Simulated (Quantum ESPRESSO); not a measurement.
**MgCr2O4: which magnetic order is lowest**

A self-consistent run ends on one state, which hangs on the start. Several orders of MgCr2O4 are started in Quantum ESPRESSO and their energies compared.

Program: Quantum ESPRESSO 7.5. Level of theory: PBE with U = 3.5 eV on Cr d (ortho-atomic projectors); plane waves with GBRV 1.5 PBE potentials, no spin-orbit coupling. Results are calculated unless marked as measured.

**Measured values to reproduce.**

“Manifolds of magnetic ordered states and excitations in the almost Heisenberg pyrochlore antiferromagnet MgCr2O4” (2018, arxiv:1803.01703) reports for MgCr2O4, tetragonal distorted spinel, by neutron diffraction (single crystals, multidomain): moment (ordered moment per Cr, k2=(1 0 1/2) phase, equal k1 and k2 amounts …) 2.08 ± 0.03 μB [assumes equal k1 and k2 phase amounts; fitted structure models incompatible with …].

### 1. Starting point

The structure is tetragonal, space group I4_1/amd (No. 141). The conventional cell has a = 5.892 Å, b = 5.892 Å, c = 8.317 Å, α = 90.00°, β = 90.00°, γ = 90.00°. Nearest to Mg lie 4 O at 1.93 Å. Nearest to Cr lie 6 O at 2.01 Å. Nearest to O lie 1 Mg at 1.93 Å and 3 Cr at 2.01 Å. Farther neighbours and most contacts between anions are not listed.

The cell comes from the Crystallography Open Database.

### 2. Start 1: ferro ++++

The signs are those of the starting moments on the seeded atoms, the atoms that are given a moment.

Contents of pw.in:

```
&CONTROL
  calculation = 'scf'
  prefix = 'pwscf'
  outdir = './tmp'
  pseudo_dir = './pseudo'
  disk_io = 'nowf'
/
&SYSTEM
  ibrav = 0
  celldm(1) = 8
  nat = 14
  ntyp = 3
  ecutwfc = 40
  ecutrho = 280
  nbnd = 86
  occupations = 'smearing'
  smearing = 'fd'
  degauss = 0.00734986
  nspin = 2
  starting_magnetization(1) = 0
  starting_magnetization(2) = 0.2143
  starting_magnetization(3) = 0
/
&ELECTRONS
  conv_thr = 2.8d-08
  electron_maxstep = 150
  mixing_beta = 0.3
/
ATOMIC_SPECIES
Mg     24.3050 mg_pbe_v1.4.uspp.F.UPF
Cr     51.9961 cr_pbe_v1.5.uspp.F.UPF
O      15.9990 o_pbe_v1.2.uspp.F.UPF
CELL_PARAMETERS alat
  -0.6958904643146    0.6958904643146    0.9822760963440
   0.6958904643146   -0.6958904643146    0.9822760963440
   0.6958904643146    0.6958904643146   -0.9822760963440
ATOMIC_POSITIONS crystal
Mg      0.7500000000    0.2500000000    0.5000000000
Mg      0.0000000000    0.0000000000    0.0000000000
Cr      0.3750000000    0.6250000000    0.7500000000
Cr      0.3750000000    0.1250000000    0.7500000000
Cr      0.8750000000    0.6250000000    0.2500000000
Cr      0.3750000000    0.6250000000    0.2500000000
O       0.1348000000    0.8665000000    0.2683000000
O       0.6165000000    0.8482000000    0.2317000000
O       0.5982000000    0.8665000000    0.7317000000
O       0.6165000000    0.3848000000    0.7683000000
O       0.6152000000    0.3835000000    0.2317000000
O       0.1335000000    0.8652000000    0.7317000000
O       0.1518000000    0.3835000000    0.7683000000
O       0.1335000000    0.4018000000    0.2683000000
K_POINTS automatic
8 8 8 0 0 0
HUBBARD {ortho-atomic}
U Cr-3d 3.5000
```

The run is started by

```bash
OMP_NUM_THREADS=1 mpirun -n 8 pw.x -nk 8 -in pw.in > pw.out
```

The log of the run:

```text
Program PWSCF v.7.5 starts

     Message from routine setup:
     using ibrav=0 with symmetry is DISCOURAGED, use correct ibrav instead

     K-points division:     npool     =       8
     Subspace diagonalization in iterative solution of the eigenvalue problem:

     G-vector sticks info
     --------------------
     sticks:   dense  smooth     PW     G-vecs:    dense   smooth      PW
     Sum        2753    1581    509                77121    33367    6183

     Using Slab Decomposition

     bravais-lattice index     =            0
     lattice parameter (alat)  =       8.0000  a.u.
     unit-cell volume          =     974.1937 (a.u.)^3
     number of atoms/cell      =           14
     number of atomic types    =            3
     number of electrons       =       124.00
     number of Kohn-Sham states=           86
     kinetic-energy cutoff     =      40.0000  Ry
     charge density cutoff     =     280.0000  Ry
     scf convergence threshold =      2.8E-08
     mixing beta               =       0.3000
     number of iterations used =            8  plain     mixing
     Exchange-correlation= SLA  PW   PBE  PBE
                           (   1   4   3   4   0   0   0)
     Hubbard projectors: ortho-atomic
     Hubbard parameters of DFT+U (Dudarev formulation) in eV:
     U(Cr-3d) =  3.5000

     Internal variables: lda_plus_u =T, lda_plus_u_kind = 0

     Internal variables: orbital_resolved =F, hub_pot_fix =F, apply_U = F

     celldm(1)=   8.000000  celldm(2)=   0.000000  celldm(3)=   0.000000
     celldm(4)=   0.000000  celldm(5)=   0.000000  celldm(6)=   0.000000

     crystal axes: (cart. coord. in units of alat)
               a(1) = (  -0.695890   0.695890   0.982276 )
               a(2) = (   0.695890  -0.695890   0.982276 )
               a(3) = (   0.695890   0.695890  -0.982276 )

     reciprocal axes: (cart. coord. in units 2 pi/alat)
               b(1) = ( -0.000000  0.718504  0.509022 )
               b(2) = (  0.718504 -0.000000  0.509022 )
               b(3) = (  0.718504  0.718504  0.000000 )

     PseudoPot. # 1 for Mg read from file:
     mg_pbe_v1.4.uspp.F.UPF
     Pseudo is Ultrasoft, Zval = 10.0
     Generated by new atomic code, or converted to UPF format
     Using radial grid of  821 points,  7 beta functions with:
                l(1) =   0
                l(2) =   0
                l(3) =   0
                l(4) =   1
                l(5) =   1
                l(6) =   2
                l(7) =   2
     Q(r) pseudized with  8 coefficients,  rinner =    1.200   1.200   1.200
                                                       1.200   1.200

     PseudoPot. # 2 for Cr read from file:
     cr_pbe_v1.5.uspp.F.UPF
     Pseudo is Ultrasoft + core correction, Zval = 14.0
     Generated by new atomic code, or converted to UPF format
     Using radial grid of  857 points,  6 beta functions with:
                l(1) =   0
                l(2) =   0
                l(3) =   1
                l(4) =   1
                l(5) =   2
                l(6) =   2
     Q(r) pseudized with  8 coefficients,  rinner =    0.950   0.950   0.950
                                                       0.950   0.950

     PseudoPot. # 3 for O  read from file:
     o_pbe_v1.2.uspp.F.UPF
     Pseudo is Ultrasoft + core correction, Zval =  6.0
     Generated by new atomic code, or converted to UPF format
     Using radial grid of  737 points,  5 beta functions with:
                l(1) =   0
                l(2) =   0
                l(3) =   1
                l(4) =   1
                l(5) =   2
     Q(r) pseudized with  8 coefficients,  rinner =    0.900   0.900   0.900
                                                       0.900   0.900

     atomic species   valence    mass     pseudopotential
     Mg               10.00    24.30500     Mg( 1.00)
     Cr               14.00    51.99610     Cr( 1.00)
     O                 6.00    15.99900     O ( 1.00)

     Starting magnetic structure
     atomic species   magnetization
     Mg              0.000
     Cr              0.214
     O               0.000

     16 Sym. Ops., with inversion, found ( 8 have fractional translation)

   Cartesian axes

     site n.     atom                  positions (alat units)
         1        Mg     tau(   1) = (   0.0000000   0.6958905   0.4911380  )
         2        Mg     tau(   2) = (   0.0000000   0.0000000   0.0000000  )
         3        Cr     tau(   3) = (   0.6958905   0.3479452   0.2455690  )
         4        Cr     tau(   4) = (   0.3479452   0.6958905  -0.2455690  )
         5        Cr     tau(   5) = (   0.0000000   0.3479452   1.2278451  )
         6        Cr     tau(   6) = (   0.3479452   0.0000000   0.7367071  )
         7        O      tau(   7) = (   0.6958905  -0.3224756   0.7200084  )
         8        O      tau(   8) = (   0.3224756   0.0000000   1.2111464  )
         9        O      tau(   9) = (   0.6958905   0.3224756   0.7200084  )
        10        O      tau(  10) = (   0.3734148   0.6958905   0.2288703  )
        11        O      tau(  11) = (   0.0000000   0.3224756   0.7534058  )
        12        O      tau(  12) = (   1.0183661   0.0000000   0.2622677  )
        13        O      tau(  13) = (   0.6958905   0.3734148  -0.2288703  )
        14        O      tau(  14) = (   0.3734148   0.0000000   0.2622677  )

     number of k points=    59  Fermi-Dirac smearing, width (Ry)=  0.0073
                       cart. coord. in units 2pi/alat
        k(    1) = (   0.0000000   0.0000000   0.0000000), wk =   0.0019531
        k(    2) = (   0.0898130   0.0898130   0.0000000), wk =   0.0078125
        k(    3) = (   0.1796260   0.1796260   0.0000000), wk =   0.0078125
        k(    4) = (   0.2694390   0.2694390   0.0000000), wk =   0.0078125
        k(    5) = (  -0.3592519  -0.3592519   0.0000000), wk =   0.0039062
        [... 54 further k-points ...]

     Dense  grid:    77121 G-vectors     FFT dimensions: (  60,  60,  60)

     Smooth grid:    33367 G-vectors     FFT dimensions: (  48,  48,  48)

     Check: negative core charge=   -0.000007
     Generating pointlists ...
     new r_m :   0.1882 (alat units)  1.5058 (a.u.) for type    1
     new r_m :   0.1958 (alat units)  1.5665 (a.u.) for type    2
     new r_m :   0.1882 (alat units)  1.5058 (a.u.) for type    3

     Initial potential from superposition of free atoms

     starting charge     119.3995, renormalised to     124.0000

     STARTING HUBBARD OCCUPATIONS:

     =================== HUBBARD OCCUPATIONS ===================
     ------------------------ ATOM    3 ------------------------
     Tr[ns(  3)] (up, down, total) =   3.40000  0.00000  3.40000
     Atomic magnetic moment for atom   3 =   3.40000
     [... lines left out ...]
     ------------------------ ATOM    4 ------------------------
     Tr[ns(  4)] (up, down, total) =   3.40000  0.00000  3.40000
     Atomic magnetic moment for atom   4 =   3.40000
     [... lines left out ...]
     ------------------------ ATOM    5 ------------------------
     Tr[ns(  5)] (up, down, total) =   3.40000  0.00000  3.40000
     Atomic magnetic moment for atom   5 =   3.40000
     [... lines left out ...]
     ------------------------ ATOM    6 ------------------------
     Tr[ns(  6)] (up, down, total) =   3.40000  0.00000  3.40000
     Atomic magnetic moment for atom   6 =   3.40000
     [... lines left out ...]
     Number of occupied Hubbard levels =   13.6000

     Atomic wfc used for Hubbard projectors are orthogonalized

     Starting wfcs are   82 randomized atomic wfcs +    4 random wfcs

     Self-consistent Calculation

     iteration #  1     ecut=    40.00 Ry     beta= 0.30
     Davidson diagonalization with overlap
     ethr =  1.00E-02,  avg # of iterations =  6.2

     =================== HUBBARD OCCUPATIONS ===================
     ------------------------ ATOM    3 ------------------------
     Tr[ns(  3)] (up, down, total) =   3.36484  0.31857  3.68341
     Atomic magnetic moment for atom   3 =   3.04627
     [... lines left out ...]
     ------------------------ ATOM    4 ------------------------
     Tr[ns(  4)] (up, down, total) =   3.36484  0.31857  3.68341
     Atomic magnetic moment for atom   4 =   3.04627
     [... lines left out ...]
     ------------------------ ATOM    5 ------------------------
     Tr[ns(  5)] (up, down, total) =   3.36484  0.31857  3.68341
     Atomic magnetic moment for atom   5 =   3.04627
     [... lines left out ...]
     ------------------------ ATOM    6 ------------------------
     Tr[ns(  6)] (up, down, total) =   3.36484  0.31857  3.68341
     Atomic magnetic moment for atom   6 =   3.04627
     [... lines left out ...]
     Number of occupied Hubbard levels =   14.7336

     negative rho (up, down):  0.000E+00 4.886E-03

     total energy              =   -1211.05612203 Ry
     estimated scf accuracy    <       3.81758989 Ry

     total magnetization       =    12.00 Bohr mag/cell
     absolute magnetization    =    12.58 Bohr mag/cell

     iteration #  2     ecut=    40.00 Ry     beta= 0.30
     Davidson diagonalization with overlap
     ethr =  3.08E-03,  avg # of iterations =  1.9

     negative rho (up, down):  0.000E+00 9.777E-03

     total energy              =   -1211.56543798 Ry
     estimated scf accuracy    <       0.44834025 Ry

     total magnetization       =    12.00 Bohr mag/cell
     absolute magnetization    =    12.62 Bohr mag/cell

     iteration #  3     ecut=    40.00 Ry     beta= 0.30
     Davidson diagonalization with overlap
     ethr =  3.62E-04,  avg # of iterations =  2.9

     negative rho (up, down):  0.000E+00 1.695E-02

     total energy              =   -1211.59440527 Ry
     estimated scf accuracy    <       0.13716720 Ry

     total magnetization       =    12.00 Bohr mag/cell
     absolute magnetization    =    12.61 Bohr mag/cell

     [... further iterations left out ...]

     iteration #  9     ecut=    40.00 Ry     beta= 0.30
     Davidson diagonalization with overlap
     ethr =  5.28E-08,  avg # of iterations =  2.2

     negative rho (up, down):  0.000E+00 2.187E-02

     total energy              =   -1211.62280963 Ry
     estimated scf accuracy    <       0.00001991 Ry

     total magnetization       =    12.00 Bohr mag/cell
     absolute magnetization    =    12.61 Bohr mag/cell

     iteration # 10     ecut=    40.00 Ry     beta= 0.30
     Davidson diagonalization with overlap
     ethr =  1.61E-08,  avg # of iterations =  2.0

     negative rho (up, down):  0.000E+00 2.186E-02

     total energy              =   -1211.62281769 Ry
     estimated scf accuracy    <       0.00000328 Ry

     total magnetization       =    12.00 Bohr mag/cell
     absolute magnetization    =    12.61 Bohr mag/cell

     iteration # 11     ecut=    40.00 Ry     beta= 0.30
     Davidson diagonalization with overlap
     ethr =  2.64E-09,  avg # of iterations =  1.9

     negative rho (up, down):  0.000E+00 2.185E-02

     total energy              =   -1211.62281966 Ry
     estimated scf accuracy    <       0.00000029 Ry

     total magnetization       =    12.00 Bohr mag/cell
     absolute magnetization    =    12.61 Bohr mag/cell

     iteration # 12     ecut=    40.00 Ry     beta= 0.30
     Davidson diagonalization with overlap
     ethr =  2.36E-10,  avg # of iterations =  2.0

     negative rho (up, down):  0.000E+00 2.186E-02

     Magnetic moment per site  (integrated on atomic sphere of radius R)
     atom   1 (R=0.188)  charge=  8.0603  magn=  0.0042
     atom   2 (R=0.188)  charge=  8.0603  magn=  0.0042
     atom   3 (R=0.196)  charge= 10.9570  magn=  2.5237
     atom   4 (R=0.196)  charge= 10.9570  magn=  2.5237
     atom   5 (R=0.196)  charge= 10.9570  magn=  2.5237
     atom   6 (R=0.196)  charge= 10.9570  magn=  2.5237
     atom   7 (R=0.188)  charge=  5.4047  magn= -0.0224
     atom   8 (R=0.188)  charge=  5.4047  magn= -0.0224
     atom   9 (R=0.188)  charge=  5.4047  magn= -0.0224
     atom  10 (R=0.188)  charge=  5.4047  magn= -0.0224
     atom  11 (R=0.188)  charge=  5.4047  magn= -0.0224
     atom  12 (R=0.188)  charge=  5.4047  magn= -0.0224
     atom  13 (R=0.188)  charge=  5.4047  magn= -0.0224
     atom  14 (R=0.188)  charge=  5.4047  magn= -0.0224

     End of self-consistent calculation

     =================== HUBBARD OCCUPATIONS ===================
     ------------------------ ATOM    3 ------------------------
     Tr[ns(  3)] (up, down, total) =   3.58518  0.54972  4.13490
     Atomic magnetic moment for atom   3 =   3.03546
     [... lines left out ...]
     ------------------------ ATOM    4 ------------------------
     Tr[ns(  4)] (up, down, total) =   3.58518  0.54972  4.13490
     Atomic magnetic moment for atom   4 =   3.03546
     [... lines left out ...]
     ------------------------ ATOM    5 ------------------------
     Tr[ns(  5)] (up, down, total) =   3.58518  0.54972  4.13490
     Atomic magnetic moment for atom   5 =   3.03546
     [... lines left out ...]
     ------------------------ ATOM    6 ------------------------
     Tr[ns(  6)] (up, down, total) =   3.58518  0.54972  4.13490
     Atomic magnetic moment for atom   6 =   3.03546
     [... lines left out ...]
     Number of occupied Hubbard levels =   16.5396

     Number of k-points >= 100: set verbosity='high' to print the bands.

     the Fermi energy is    11.1195 ev

!    total energy              =   -1211.62282088 Ry
     estimated scf accuracy    <       0.00000003 Ry
     smearing contrib. (-TS)   =      -0.00000002 Ry
     internal energy E=F+TS    =   -1211.62282086 Ry

     The total energy is F=E-TS. E is the sum of the following terms:
     one-electron contribution =    -619.09732263 Ry
     hartree contribution      =     364.26278315 Ry
     xc contribution           =    -183.36526546 Ry
     ewald contribution        =    -773.88807551 Ry
     Hubbard energy            =       0.46505959 Ry

     total magnetization       =    12.00 Bohr mag/cell
     absolute magnetization    =    12.60 Bohr mag/cell

     convergence has been achieved in  12 iterations

=------------------------------------------------------------------------------=
   JOB DONE.
=------------------------------------------------------------------------------=
```

It took 3.6 min on 8 MPI ranks of Arm Neoverse V1, shared host; peak memory 2.2 GiB.

Spin moment in the atom's sphere by atom:

```
atom  spin moment in the atom's sphere (μB)
 Mg1                                   0.00
 Mg2                                   0.00
 Cr3                                   2.52
 Cr4                                   2.52
 Cr5                                   2.52
 Cr6                                   2.52
  O7                                  -0.02
  O8                                  -0.02
  O9                                  -0.02
 O10                                  -0.02
 O11                                  -0.02
 O12                                  -0.02
 O13                                  -0.02
 O14                                  -0.02
```

Numbers from this step:

```
smearing term TS       : 2.44e-7 eV
magnetization          : 12 μB
absolute magnetization : 12.60 μB
final state            : ferromagnetic
```

[end of part 1 of 2]

[Logs and program files are shortened in this print: banners, set-up blocks, solver, clock and traceback lines can be left out without a mark of their own.]

[Logs are printed without paths, hosts, clocks, repeated set-up lines and the standing remarks that a program may print on its own settings, such as how far it seeks lower states.]

[Hosts, paths, dates, database ids (printed as entryN), source tags and the programs' standing remarks are cut or masked in the printed files.]

[Where a cell is said to come from a database of computed structures, the database is the Materials Project.]
